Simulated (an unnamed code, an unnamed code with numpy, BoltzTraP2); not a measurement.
# Cu2O (Cuprite): gap and masses at several levels of theory, part 2 of 2

Wanted: gap, extrema and masses of Cu2O (Cuprite) under several levels of theory at one cell.

unnamed code; DFT PBEsol, scalar-relativistic, plane waves, PAW (the session's first sound run).

So far, gap on the ground-state mesh (eV): step 2 (run at the given cell, PBEsol) 0.498; step 7 (curvature at the band edges, BLYP) 0.662; step 8 (ground state, r2SCAN) 0.771; step 9 (effective masses, r2SCAN) 0.771; step 10 (ground state, PBE) 0.534.

The database entry behind the starting cell differs from later determinations by our own check (0.1 to 0.3 % short, probably kX units), so it need not match the best structure at ambient conditions.

## 11. Effective masses, PBE

Against step 9, at the same geometry, the functional and the cutoff change.

File input.yaml:

```yaml
crystal:
  lattice:
    - [4.26, 0.0, 0.0]
    - [0.0, 4.26, 0.0]
    - [0.0, 0.0, 4.26]
  atoms:
    - { symbol: Cu, position: [0.25, 0.25, 0.25] }
    - { symbol: Cu, position: [0.25, 0.75, 0.75] }
    - { symbol: Cu, position: [0.75, 0.75, 0.25] }
    - { symbol: Cu, position: [0.75, 0.25, 0.75] }
    - { symbol: O, position: [0.0, 0.0, 0.0] }
    - { symbol: O, position: [0.5, 0.5, 0.5] }
kpoints:
  mp_grid: { grid: [8, 8, 8] }
hamiltonian:
  xc: pbe
scf:
  occupations: { method: gaussian, width: 0.01 }
  n_extra_bands: 12
output:
  eigenvalues: true
  eigenstates:
    kpoints:
      - [0.0, 0.0, 0.0]
      - [0.005424, 0.0, 0.0]
      - [0.0, 0.005424, 0.0]
      - [0.0, 0.0, 0.005424]
      - [0.003835348, 0.003835348, 0.0]
      - [0.003835348, -0.003835348, 0.0]
      - [0.003835348, 0.0, 0.003835348]
      - [0.003835348, 0.0, -0.003835348]
      [... 151 more points cut here ...]
checkpoint:
  read: start.run
  write: ck
  compress: false
  write_wavefunctions: false
  write_every: 100000
```

The run is started by

```bash
> dft run input.yaml --threads 4 --pin off --max-ram 16384MiB --backend cpu --events-out ev --progress --plain --runs-dir out
```

Elapsed: 6.9 s, on 4 threads of Arm Neoverse V2, shared host; peak memory 0.57 GiB; 27 s of CPU time.

Numbers from this step:

```
gap                             : 0.5339 eV
least direct gap at the extrema : 0.5339 eV
```

Principal masses from central differences at 0.008 and 0.03 1/Å; none where several bands meet, where no mass tensor could be fitted or where the gap at the point is too small for a parabola. Band extrema:

| band | point | k1 | k2 | k3 | valleys in the zone | degeneracy | E - E_VBM (eV) | direct gap there (eV) | m1 (m_e) | m2 (m_e) | m3 (m_e) | DOS mass of one valley (m_e) | conductivity mass (m_e) | non-parabolicity (1/eV) |
| --- | --- | --- | --- | --- | --- | --- | --- | --- | --- | --- | --- | --- | --- | --- |
| conduction | Γ | 0 | 0 | 0 | 1 | 1 | 0.5339 | 0.5339 | 0.942 | 0.942 | 0.942 | 0.942 | 0.942 | - |
| valence | Γ | 0 | 0 | 0 | 1 | 3 | 0 | 0.5339 | - | - | - | - | - | - |
| valence | R | -0.5 | -0.5 | -0.5 | 1 | 3 | -0.5685 | 2.993 | - | - | - | - | - | - |

The gap goes from 0.50 eV at the first level to 0.53 eV.

## 12. Self-consistent run, LDA

The same cell under LDA, so that only the level of theory changes.

This step: DFT LDA, scalar-relativistic, plane waves, PAW (unnamed code).

input.yaml, the sections that differ from step 11:

```yaml
hamiltonian:
  xc: lda
scf:
  occupations: { method: gaussian, width: 0.01 }
output:
  forces: true
  stress: true
  eigenvalues: true
  populations: true
# crystal, kpoints: as in step 11
# checkpoint: removed
```

Elapsed: 2.2 s, on 4 threads; peak memory 0.44 GiB.

This step gave:

```yaml
free_energy: -27330.4726 eV
pressure: -8.410 GPa
energy_per_atom: -4555.0788 eV
gap_on_the_ground_state_mesh: 0.5376 eV
direct_gap_on_the_ground_state_mesh: 0.5376 eV
```

Against step 10 (now LDA), the gap on the ground-state mesh goes from 0.534 to 0.538 eV.

## 13. Curvature at the band edges, LDA

Against step 11, at the same geometry, the functional changes.

input.yaml, the sections that differ from step 12:

```yaml
scf:
  occupations: { method: gaussian, width: 0.01 }
  n_extra_bands: 12
output:
  eigenvalues: true
  eigenstates:
    kpoints:
      - [0.0, 0.0, 0.0]
      - [0.005424, 0.0, 0.0]
      - [0.0, 0.005424, 0.0]
      - [0.0, 0.0, 0.005424]
      - [0.003835348, 0.003835348, 0.0]
      - [0.003835348, -0.003835348, 0.0]
      - [0.003835348, 0.0, 0.003835348]
      - [0.003835348, 0.0, -0.003835348]
      [... 151 more points cut here ...]
checkpoint:
  read: start.run
  write: ck
  compress: false
  write_wavefunctions: false
  write_every: 100000
# crystal, kpoints, hamiltonian: as in step 12
```

It took 7 s on 4 threads; peak memory 0.57 GiB.

This step gave:

| Property | Result |
| --- | --- |
| gap | 0.5376 eV |
| least direct gap at the extrema | 0.5376 eV |

Principal masses from central differences at 0.008 and 0.03 1/Å; none where several bands meet, where no mass tensor could be fitted or where the gap at the point is too small for a parabola. Band extrema:

| band | point | k1 | k2 | k3 | valleys in the zone | degeneracy | E - E_VBM (eV) | direct gap there (eV) | m1 (m_e) | m2 (m_e) | m3 (m_e) | DOS mass of one valley (m_e) | conductivity mass (m_e) | non-parabolicity (1/eV) |
| --- | --- | --- | --- | --- | --- | --- | --- | --- | --- | --- | --- | --- | --- | --- |
| conduction | Γ | 0 | 0 | 0 | 1 | 1 | 0.5376 | 0.5376 | 0.936 | 0.936 | 0.936 | 0.936 | 0.936 | - |
| valence | Γ | 0 | 0 | 0 | 1 | 3 | 0 | 0.5376 | - | - | - | - | - | - |
| valence | R | -0.5 | -0.5 | -0.5 | 1 | 3 | -0.566 | 2.986 | - | - | - | - | - | - |

The gap goes from 0.50 eV at the first level to 0.54 eV.

## 14. The levels side by side

This step: a comparison of the levels above (unnamed code with numpy post-processing).

Conductivity masses. Electrons: from the curvature at the edge. Holes: thermal values at 300 K, over all valleys and branches. CPU times add up the ground-state, band and mass runs of each level on shared hosts; where the first level's ground state is a relaxation, they do not compare like with like.

| level | gap (eV) | VBM | CBM | electron conductivity mass (mₑ) | hole conductivity mass (mₑ) | CPU (s) |
| --- | --- | --- | --- | --- | --- | --- |
| PBEsol, PAW | 0.498 | Γ | Γ | 0.94 | 1.56 | 58 |
| PBE, spin-orbit coupling, PAW | 0.449 | Γ | Γ | 0.95 | 1.45 | 794 |
| BLYP, PAW | 0.662 | Γ | Γ | 0.94 | 1.64 | 57 |
| r2SCAN, PAW | 0.771 | Γ | Γ | 0.931 | 1.67 | 97 |
| PBE, PAW | 0.534 | Γ | Γ | 0.942 | 1.59 | 55 |
| LDA, PAW | 0.538 | Γ | Γ | 0.936 | 1.57 | 55 |

## 15. Summary of results

```
PBEsol, PAW                   : gap 0.50 eV, Γ to Γ, electron conductivity mass 0.94 mₑ
PBE, spin-orbit coupling, PAW : gap 0.45 eV, Γ to Γ, electron conductivity mass 0.95 mₑ
BLYP, PAW                     : gap 0.66 eV, Γ to Γ, electron conductivity mass 0.94 mₑ
r2SCAN, PAW                   : gap 0.77 eV, Γ to Γ, electron conductivity mass 0.931 mₑ
PBE, PAW                      : gap 0.53 eV, Γ to Γ, electron conductivity mass 0.942 mₑ
LDA, PAW                      : gap 0.54 eV, Γ to Γ, electron conductivity mass 0.936 mₑ
```

In words: The electron mass moves less than the gap (0.93 to 0.95 mₑ), so the choice among these levels matters little for it. At the common cell the levels leave pressures from -8.4 to 8.5 GPa; each relaxed on its own would give another gap. Spin–orbit coupling changes the gap by -0.09 eV. Every level here is semilocal, and such functionals tend to give gaps that are too small, so their spread is no measure of the error. All levels share one cell, so the differences come from the level of theory, with the cutoffs and files that go with it.

Calculation against experiment:

| quantity | measured | PBEsol |
| --- | --- | --- |
| effective mass (band mass at the minimum) (m_e) | 0.99 | 0.94 (-5.1 %) |

Measured values from pmc:5959916 (2018).

**Verdict.** The effective mass is off by -5.1 %: good agreement. No cell relaxation is part of this session.

[Launcher and loader lines and one remark on files are left out of these logs.]

[Logs are printed without paths, hosts, clocks, repeated set-up lines and the standing remarks that a program may print on its own settings, such as how far it seeks lower states.]

[Hosts, paths, dates, database ids (printed as entryN), source tags and the programs' standing remarks are cut or masked in the printed files.]
